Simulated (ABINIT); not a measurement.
# Be2C (Fm-3m): G0W0 with ABINIT, start to end, part 2 of 3

How does a plane-wave GW calculation on Be2C (Fm-3m) run from the first input to the gap?

ABINIT 10.8.3; PBE and many-body steps on it, plane waves. Known limits of the many-body steps: not at the basis limit; coarse k mesh.

So far. Step 2 (Ground state): The gap is indirect, with the least direct gap 3.00 eV higher.

The database entry behind the starting cell differs from later determinations by our own check (0.1 to 0.3 % short, probably kX units), so it need not match the best structure at ambient conditions.

## 3. Bands along the symmetry lines

Level of this step: DFT, PBE, plane waves, norm-conserving pseudopotentials (ABINIT).

The cheap functional maps the bands first; the places of the edges decide which points the dearer methods must see.

Input file run.abi:

```
acell 3*1.0 Angstrom
rprim 
  -0.000000000000 2.165000000000 2.165000000000
  2.165000000000 0.000000000000 2.165000000000
  2.165000000000 2.165000000000 -0.000000000000
ntypat 2
znucl 4 6
natom 3
typat 1 1 2
xred 
  0.250000000000 0.250000000000 0.250000000000
  0.750000000000 0.750000000000 0.750000000000
  0.000000000000 0.000000000000 0.000000000000
pp_dirpath "pseudos"
pseudos "Be.upf, C.upf"
ecut 38
iscf -2
irdden 1
kptopt 0
nkpt 50
kpt 
  0.00000000 0.00000000 0.00000000
  0.06250000 0.00000000 0.06250000
  0.12500000 0.00000000 0.12500000
  0.18750000 0.00000000 0.18750000
  0.25000000 0.00000000 0.25000000
  0.31250000 0.00000000 0.31250000
  0.37500000 0.00000000 0.37500000
  0.43750000 0.00000000 0.43750000
  0.50000000 0.00000000 0.50000000
  0.51562500 0.03125000 0.51562500
  0.53125000 0.06250000 0.53125000
  0.54687500 0.09375000 0.54687500
  0.56250000 0.12500000 0.56250000
  0.57812500 0.15625000 0.57812500
  0.59375000 0.18750000 0.59375000
  0.60937500 0.21875000 0.60937500
  0.62500000 0.25000000 0.62500000
  0.37500000 0.37500000 0.75000000
  0.32812500 0.32812500 0.65625000
  0.28125000 0.28125000 0.56250000
  0.23437500 0.23437500 0.46875000
  0.18750000 0.18750000 0.37500000
  0.14062500 0.14062500 0.28125000
  0.09375000 0.09375000 0.18750000
  0.04687500 0.04687500 0.09375000
  0.00000000 0.00000000 0.00000000
  0.06250000 0.06250000 0.06250000
  0.12500000 0.12500000 0.12500000
  0.18750000 0.18750000 0.18750000
  0.25000000 0.25000000 0.25000000
  0.31250000 0.31250000 0.31250000
  0.37500000 0.37500000 0.37500000
  0.43750000 0.43750000 0.43750000
  0.50000000 0.50000000 0.50000000
  0.50000000 0.46875000 0.53125000
  0.50000000 0.43750000 0.56250000
  0.50000000 0.40625000 0.59375000
  0.50000000 0.37500000 0.62500000
  0.50000000 0.34375000 0.65625000
  0.50000000 0.31250000 0.68750000
  0.50000000 0.28125000 0.71875000
  0.50000000 0.25000000 0.75000000
  0.50000000 0.21875000 0.71875000
  0.50000000 0.18750000 0.68750000
  0.50000000 0.15625000 0.65625000
  0.50000000 0.12500000 0.62500000
  0.50000000 0.09375000 0.59375000
  0.50000000 0.06250000 0.56250000
  0.50000000 0.03125000 0.53125000
  0.50000000 0.00000000 0.50000000
istwfk *1
nband 13
nbdbuf 2
tolwfr 1e-08
nstep 40
prtwf 0
prtvol 0
indata_prefix "in"
outdata_prefix "out"
tmpdata_prefix "tmp"
```

Run with:

```console
> OMP_NUM_THREADS=1 mpirun -n 4 abinit run.abi > log
```

Numbers of over 12 decimals in the logs are rounded to 6 here.

What it wrote:

```text
.Version 10.8.3 of ABINIT. v10.8.2 released Aug 2026.

 Symmetries : space group Fm -3 m (#225); Bravais cF (face-center cubic)
[... echo of the input left out ...]
== DATASET  1 ==================================================================
-   mpi_nproc: 4, omp_nthreads: 1 (-1 if OMP is not activated)

--- !DatasetInfo
iteration_state: {dtset: 1, }
dimensions: {natom: 3, nkpt: 50, mband: 13, nsppol: 1, nspinor: 1, nspden: 1, mpw: 1554, }
cutoff_energies: {ecut:  38.0, pawecutdg:  -1.0, }
electrons: {nelect:   1.20000000E+01, charge:   0.00000000E+00, occopt:   1.00000000E+00, tsmear:   1.00000000E-02, }

 Real(R)+Recip(G) space primitive vectors, cartesian coordinates (Bohr,Bohr^-1):
 R(1)=  0.0000000  4.0912571  4.0912571  G(1)= -0.1222118  0.1222118  0.1222118
 R(2)=  4.0912571  0.0000000  4.0912571  G(2)=  0.1222118 -0.1222118  0.1222118
 R(3)=  4.0912571  4.0912571  0.0000000  G(3)=  0.1222118  0.1222118 -0.1222118
 Unit cell volume ucvol=  1.3696207E+02 bohr^3
 Angles (23,13,12)=  6.00000000E+01  6.00000000E+01  6.00000000E+01 degrees

 getcut: wavevector=  0.0000  0.0000  0.0000  ngfft=  36  36  36
         ecut(hartree)=     38.000   => boxcut(ratio)=   2.24220

 getcut : COMMENT -
  Note that boxcut > 2.2 ; recall that boxcut=Gcut(box)/Gcut(sphere) = 2
  is sufficient for exact treatment of convolution.
  Such a large boxcut is a waste : you could raise ecut
  e.g. ecut=   47.760760 Hartrees makes boxcut=2

--- Pseudopotential description ------------------------------------------------
- Be Generated using ONCVPSP code by D. R. Hamann
-  4.00000   4.00000  171031                  znucl, zion, pspdat
12 -101130 1 -1 1358                          pspcod,pspxc,lmax,lloc,mmax
     nproj     2     2
  pspatm : epsatm=    3.09777737
         --- l  ekb(1:nproj) -->
             0   -6.963791   -2.566656
             1   -2.597416   -0.573818
 pspatm: atomic psp has been read  and splines computed

- C Generated using ONCVPSP code by D. R. Hamann
-  6.00000   4.00000  171031                  znucl, zion, pspdat
12 -101130 1 -1 1248                          pspcod,pspxc,lmax,lloc,mmax
     nproj     2     2
  pspatm : epsatm=    4.31346680
         --- l  ekb(1:nproj) -->
             0    6.481548    0.385504
[...]
pspatm: atomic psp has been read  and splines computed

--------------------------------------------------------------------------------

================================================================================
 prteigrs : about to open file out_EIG
 Non-SCF case, kpt    1 (  0.00000  0.00000  0.00000), residuals and eigenvalues=
  8.34E-09  6.77E-10  1.14E-09  1.24E-09  1.59E-09  3.09E-09  1.32E-09  4.11E-09
  4.13E-09  2.48E-09  1.76E-09  5.72E-09  1.48E-08
 -3.3665E+00 -3.3651E+00 -2.5755E-01  2.9454E-01  2.9454E-01  2.9454E-01
  4.4785E-01  4.4785E-01  4.4785E-01  5.4267E-01  7.7960E-01  7.7960E-01
  7.7960E-01
[...]
8.36E-09  6.18E-09  7.33E-09  1.78E-08  3.16E-07
[...]
8.1312E-01
[...]
Non-SCF case, kpt   49 (  0.50000  0.03125  0.53125), residuals and eigenvalues=
[...]
8.9171E-01
 Non-SCF case, kpt   50 (  0.50000  0.00000  0.50000), residuals and eigenvalues=
[...]
-3.3660E+00 -3.3656E+00 -1.2519E-01  4.6206E-02  1.2105E-01  1.2105E-01
  3.3770E-01  5.0724E-01  7.8193E-01  7.8193E-01  8.5725E-01  8.9089E-01
  8.9089E-01

--- !ResultsGS
iteration_state: {dtset: 1, }
comment   : Summary of ground state results
lattice_vectors:
- [ -0.0000000,   4.0912571,   4.0912571, ]
- [  4.0912571,   0.0000000,   4.0912571, ]
- [  4.0912571,   4.0912571,  -0.0000000, ]
lattice_lengths: [   5.78591,    5.78591,    5.78591, ]
lattice_angles: [ 60.000,  60.000,  60.000, ] # degrees, (23, 13, 12)
lattice_volume:   1.3696207E+02
convergence: {deltae:  0.000E+00, res2:  0.000E+00, residm:  9.884E-09, diffor:  0.000E+00, }
etotal    :  -3.39588598E+01
entropy   :   0.00000000E+00
fermie    :   2.94541807E-01
cartesian_stress_tensor: null
pressure_GPa: null
xred      :
- [  2.5000E-01,   2.5000E-01,   2.5000E-01, Be]
- [  7.5000E-01,   7.5000E-01,   7.5000E-01, Be]
- [  0.0000E+00,   0.0000E+00,   0.0000E+00,  C]
cartesian_forces: null
force_length_stats: {min: null, max: null, mean: null, }

 Integrated electronic density in atomic spheres:
 ------------------------------------------------
 Atom  Sphere_radius  Integrated_density
[...]
================================================================================

 ----iterations are completed or convergence reached----

 Mean square residual over all n,k,spin=   42.359E-10; max=  98.836E-10
 reduced coordinates (array xred) for    3 atoms
[...]
0.750000000000      0.750000000000      0.750000000000
       0.000000000000      0.000000000000      0.000000000000

 cartesian coordinates (angstrom) at end:
    1      1.082500     1.082500     1.082500
    2      3.247500     3.247500     3.247500
    3      0.000000     0.000000     0.000000
 length scales=  1.889726125908  1.889726125908  1.889726125908 bohr
              =  1.000000000000  1.000000000000  1.000000000000 angstroms
 prteigrs : about to open file out_EIG
 Eigenvalues (hartree) for nkpt=  50  k points:
 kpt#   1, nband= 13, wtk=  1.00000, kpt=  0.0000  0.0000  0.0000 (reduced coord)
[...]
kpt#   2, nband= 13, wtk=  1.00000, kpt=  0.0625  0.0000  0.0625 (reduced coord)
[...]
kpt#   3, nband= 13, wtk=  1.00000, kpt=  0.1250  0.0000  0.1250 (reduced coord)
[...]
kpt#  49, nband= 13, wtk=  1.00000, kpt=  0.5000  0.0313  0.5313 (reduced coord)
  -3.36602   -3.36558   -0.12479    0.04671    0.11833    0.12004    0.34258    0.50977
   0.77629    0.78265    0.85232    0.88685    0.89171
 kpt#  50, nband= 13, wtk=  1.00000, kpt=  0.5000  0.0000  0.5000 (reduced coord)
  -3.36599   -3.36558   -0.12519    0.04621    0.12105    0.12105    0.33770    0.50724
   0.78193    0.78193    0.85725    0.89089    0.89089

== END DATASET(S) ==============================================================
================================================================================

 -outvars: echo values of variables after computation  --------
            nband          13
             nkpt          50
          spgroup         225
 [... the other variables as echoed above ...]

 Calculation completed.
```

The job ended after 7.6 s (4 MPI ranks of Arm Neoverse N1, shared host; peak memory 0.26 GiB; 30 s of CPU time).

Numbers from this step:

- gap: 1.174 eV
- k of the valence top: 0, 0, 0
- k of the conduction bottom: 0.5, 0, 0.5
- least direct gap: 4.172 eV

The gap is 1.174 eV, as in the run before at this level.

Electronic bands along the path, in eV, zero at the top of the highest filled band; v1 is the highest filled band, c1 the lowest empty one:

```tsv
point	v4	v3	v2	v1	c1	c2	c3	c4
Γ	-15.02	0.00	0.00	0.00	4.17	4.17	4.17	6.75
halfway	-13.74	-3.15	-3.10	-3.10	4.14	4.95	8.50	8.50
X	-11.42	-6.76	-4.72	-4.72	1.17	5.79	13.26	13.26
halfway	-11.34	-6.64	-5.54	-4.53	2.03	6.38	12.74	12.77
U	-11.26	-6.84	-6.27	-3.98	3.32	8.34	11.56	11.59
jump to K	-11.26	-6.84	-6.27	-3.98	3.32	8.34	11.56	11.59
halfway	-13.58	-5.05	-3.60	-1.09	5.92	6.31	7.73	8.25
Γ	-15.02	0.00	0.00	0.00	4.17	4.17	4.17	6.75
halfway	-14.05	-4.82	-1.16	-1.16	5.52	5.52	6.20	8.63
L	-12.17	-8.71	-1.83	-1.83	5.05	5.05	7.04	9.82
halfway	-11.71	-8.03	-4.11	-3.38	5.18	6.63	9.81	10.66
W	-11.10	-6.25	-5.89	-5.89	5.72	8.16	9.59	9.59
halfway	-11.27	-6.53	-5.56	-5.11	2.96	6.84	11.20	13.19
X	-11.42	-6.76	-4.72	-4.72	1.17	5.79	13.26	13.26
```

The electronic bands as a text plot (rows in eV, shown from -8.0 to 7.2 only):

```
    6.9 |+++++          +        ++  ++++      +++    ++     +
    6.2 |             ++        +++         +++      +        ++
    5.6 |  +++    ++++        ++ ++++      +++++    +  +++++    +
    5.0 | +  +++++          ++     +++   ++     +++++++
    4.3 |++++ ++           +         ++++                   +
    3.7 |
    3.1 |       ++       ++                                  +
    2.4 |               +                                     +
    1.8 |         +    +                                       +
    1.2 |          ++++                                         +
    0.5 |
   -0.1 |**                        ******
   -0.7 | ***                    **  *  ****
   -1.4 |  **                   *  **       ****
   -2.0 |    *                **   **    **     *****
   -2.6 |                   **   **                 **
   -3.3 |     **           *               *         **
   -3.9 |       **       **     ***                   **
   -4.5 |       *********     **            *          **      **
   -5.2 |         *   *     **  *                       **   ***
   -5.8 |              **  *                             *****
   -6.4 |          ** *****   **             **          *******
   -7.1 |            *    ****                          *       *
   -7.7 |                                      *       *
         Γ           X  U|K            Γ         L        W     X
```

## 4. Empty states on the mesh, 4×4×4 mesh, 34 bands

The sums over transitions need many empty states on a uniform mesh; this step solves for them.

Input file run.abi:

```
acell 3*1.0 Angstrom
rprim 
  -0.000000000000 2.165000000000 2.165000000000
  2.165000000000 0.000000000000 2.165000000000
  2.165000000000 2.165000000000 -0.000000000000
ntypat 2
znucl 4 6
natom 3
typat 1 1 2
xred 
  0.250000000000 0.250000000000 0.250000000000
  0.750000000000 0.750000000000 0.750000000000
  0.000000000000 0.000000000000 0.000000000000
pp_dirpath "pseudos"
pseudos "Be.upf, C.upf"
ecut 38
ngkpt 4 4 4
nshiftk 1
shiftk 0 0 0
kptopt 1
chksymbreak 0
iscf -2
irdden 1
istwfk *1
nband 34
nbdbuf 4
tolwfr 1e-09
nstep 60
prtvol 0
indata_prefix "in"
outdata_prefix "out"
tmpdata_prefix "tmp"
```

What it wrote:

```text
.Version 10.8.3 of ABINIT. v10.8.2 released Aug 2026.

 Symmetries : space group Fm -3 m (#225); Bravais cF (face-center cubic)
[... echo of the input left out ...]
== DATASET  1 ==================================================================
-   mpi_nproc: 4, omp_nthreads: 1 (-1 if OMP is not activated)

--- !DatasetInfo
iteration_state: {dtset: 1, }
dimensions: {natom: 3, nkpt: 8, mband: 34, nsppol: 1, nspinor: 1, nspden: 1, mpw: 1540, }
cutoff_energies: {ecut:  38.0, pawecutdg:  -1.0, }
electrons: {nelect:   1.20000000E+01, charge:   0.00000000E+00, occopt:   1.00000000E+00, tsmear:   1.00000000E-02, }

 Real(R)+Recip(G) space primitive vectors, cartesian coordinates (Bohr,Bohr^-1):
 R(1)=  0.0000000  4.0912571  4.0912571  G(1)= -0.1222118  0.1222118  0.1222118
 R(2)=  4.0912571  0.0000000  4.0912571  G(2)=  0.1222118 -0.1222118  0.1222118
 R(3)=  4.0912571  4.0912571  0.0000000  G(3)=  0.1222118  0.1222118 -0.1222118
 Unit cell volume ucvol=  1.3696207E+02 bohr^3
 Angles (23,13,12)=  6.00000000E+01  6.00000000E+01  6.00000000E+01 degrees

 getcut: wavevector=  0.0000  0.0000  0.0000  ngfft=  36  36  36
         ecut(hartree)=     38.000   => boxcut(ratio)=   2.24220

 getcut : COMMENT -
  Note that boxcut > 2.2 ; recall that boxcut=Gcut(box)/Gcut(sphere) = 2
  is sufficient for exact treatment of convolution.
  Such a large boxcut is a waste : you could raise ecut
  e.g. ecut=   47.760760 Hartrees makes boxcut=2

--- Pseudopotential description ------------------------------------------------
- Be Generated using ONCVPSP code by D. R. Hamann
-  4.00000   4.00000  171031                  znucl, zion, pspdat
12 -101130 1 -1 1358                          pspcod,pspxc,lmax,lloc,mmax
     nproj     2     2
  pspatm : epsatm=    3.09777737
         --- l  ekb(1:nproj) -->
             0   -6.963791   -2.566656
             1   -2.597416   -0.573818
 pspatm: atomic psp has been read  and splines computed

- C Generated using ONCVPSP code by D. R. Hamann
-  6.00000   4.00000  171031                  znucl, zion, pspdat
12 -101130 1 -1 1248                          pspcod,pspxc,lmax,lloc,mmax
     nproj     2     2
  pspatm : epsatm=    4.31346680
         --- l  ekb(1:nproj) -->
             0    6.481548    0.385504
[...]
pspatm: atomic psp has been read  and splines computed

--------------------------------------------------------------------------------

================================================================================
 prteigrs : about to open file out_EIG
 Non-SCF case, kpt    1 (  0.00000  0.00000  0.00000), residuals and eigenvalues=
  2.18E-10  9.28E-11  1.52E-10  6.91E-11  7.89E-11  3.23E-10  1.51E-11  3.65E-11
  4.21E-10  8.07E-11  1.02E-10  2.59E-10  8.67E-10  2.77E-11  2.01E-10  6.87E-10
  1.93E-10  8.96E-11  2.18E-10  3.15E-10  1.13E-10  1.60E-10  2.80E-10  3.91E-10
[...]
7.47E-10  3.93E-09
 -3.3665E+00 -3.3651E+00 -2.5755E-01  2.9454E-01  2.9454E-01  2.9454E-01
  4.4785E-01  4.4785E-01  4.4785E-01  5.4267E-01  7.7960E-01  7.7960E-01
  7.7960E-01  9.0978E-01  9.0978E-01  1.0097E+00  1.2241E+00  1.3694E+00
  1.3694E+00  1.3694E+00  1.9454E+00  1.9454E+00  1.9454E+00  2.0566E+00
  2.0566E+00  2.1071E+00  2.1071E+00  2.1071E+00  2.2887E+00  2.2887E+00
  2.2887E+00  2.3116E+00  2.3116E+00  2.3116E+00
 prteigrs : prtvol=0 or 1, do not print more k-points.

--- !ResultsGS
iteration_state: {dtset: 1, }
comment   : Summary of ground state results
lattice_vectors:
- [ -0.0000000,   4.0912571,   4.0912571, ]
- [  4.0912571,   0.0000000,   4.0912571, ]
- [  4.0912571,   4.0912571,  -0.0000000, ]
lattice_lengths: [   5.78591,    5.78591,    5.78591, ]
lattice_angles: [ 60.000,  60.000,  60.000, ] # degrees, (23, 13, 12)
lattice_volume:   1.3696207E+02
convergence: {deltae:  0.000E+00, res2:  0.000E+00, residm:  9.862E-10, diffor:  0.000E+00, }
etotal    :  -3.39588598E+01
entropy   :   0.00000000E+00
fermie    :   2.94541807E-01
cartesian_stress_tensor: null
pressure_GPa: null
xred      :
- [  2.5000E-01,   2.5000E-01,   2.5000E-01, Be]
- [  7.5000E-01,   7.5000E-01,   7.5000E-01, Be]
- [  0.0000E+00,   0.0000E+00,   0.0000E+00,  C]
cartesian_forces: null
force_length_stats: {min: null, max: null, mean: null, }

 Integrated electronic density in atomic spheres:
 ------------------------------------------------
 Atom  Sphere_radius  Integrated_density
[...]
================================================================================

 ----iterations are completed or convergence reached----

 Mean square residual over all n,k,spin=   35.435E-11; max=  98.615E-11
 reduced coordinates (array xred) for    3 atoms
[...]
0.750000000000      0.750000000000      0.750000000000
       0.000000000000      0.000000000000      0.000000000000

 cartesian coordinates (angstrom) at end:
    1      1.082500     1.082500     1.082500
    2      3.247500     3.247500     3.247500
    3      0.000000     0.000000     0.000000
 length scales=  1.889726125908  1.889726125908  1.889726125908 bohr
              =  1.000000000000  1.000000000000  1.000000000000 angstroms
 prteigrs : about to open file out_EIG
 Eigenvalues (hartree) for nkpt=   8  k points:
 kpt#   1, nband= 34, wtk=  0.01563, kpt=  0.0000  0.0000  0.0000 (reduced coord)
[...]
1.22410    1.36942    1.36942    1.36942    1.94536    1.94536    1.94536    2.05658
   2.05658    2.10709    2.10709    2.10709    2.28872    2.28872    2.28872    2.31159
   2.31159    2.31159
 prteigrs : prtvol=0 or 1, do not print more k-points.

== END DATASET(S) ==============================================================
================================================================================

 -outvars: echo values of variables after computation  --------
            nband          34
             nkpt           8
          spgroup         225
 [... the other variables as echoed above ...]

 Calculation completed.
```

It took 4.8 s on 4 MPI ranks; peak memory 0.25 GiB.

This step gave:

```yaml
gap: 1.174 eV
k_of_the_valence_top: 0, 0, 0
k_of_the_conduction_bottom: 0.5, 0.5, 0
least_direct_gap: 4.172 eV
k_points_computed: 8
lowest_point_of_the_top_converged_band_above_the_valence_top: 48.41 eV
```

On this mesh the gap is 1.174 eV.

(Continued in part 3 of 3.)

[Paths, hosts, dates, memory and timing lines, banners, echoed tables and standing remarks are left out of the program output.]

[Logs are printed without paths, hosts, clocks, repeated set-up lines and the standing remarks that a program may print on its own settings, such as how far it seeks lower states.]

[Runs of the session that timed out or met a known fault of the program may be left out.]

[Hosts, paths, dates, database ids (printed as entryN), source tags and the programs' standing remarks are cut or masked in the printed files.]

[G0W0 gaps are taken among the corrected bands and points alone; a level outside them can change the order at an edge.]

[Where the unnamed code stands beside ABINIT at settings called matched, ABINIT's density can come from a denser mesh and the files from another edition; pairs whose starting gaps differed by over 0.03 eV were left out, so agreement reads better than it is.]
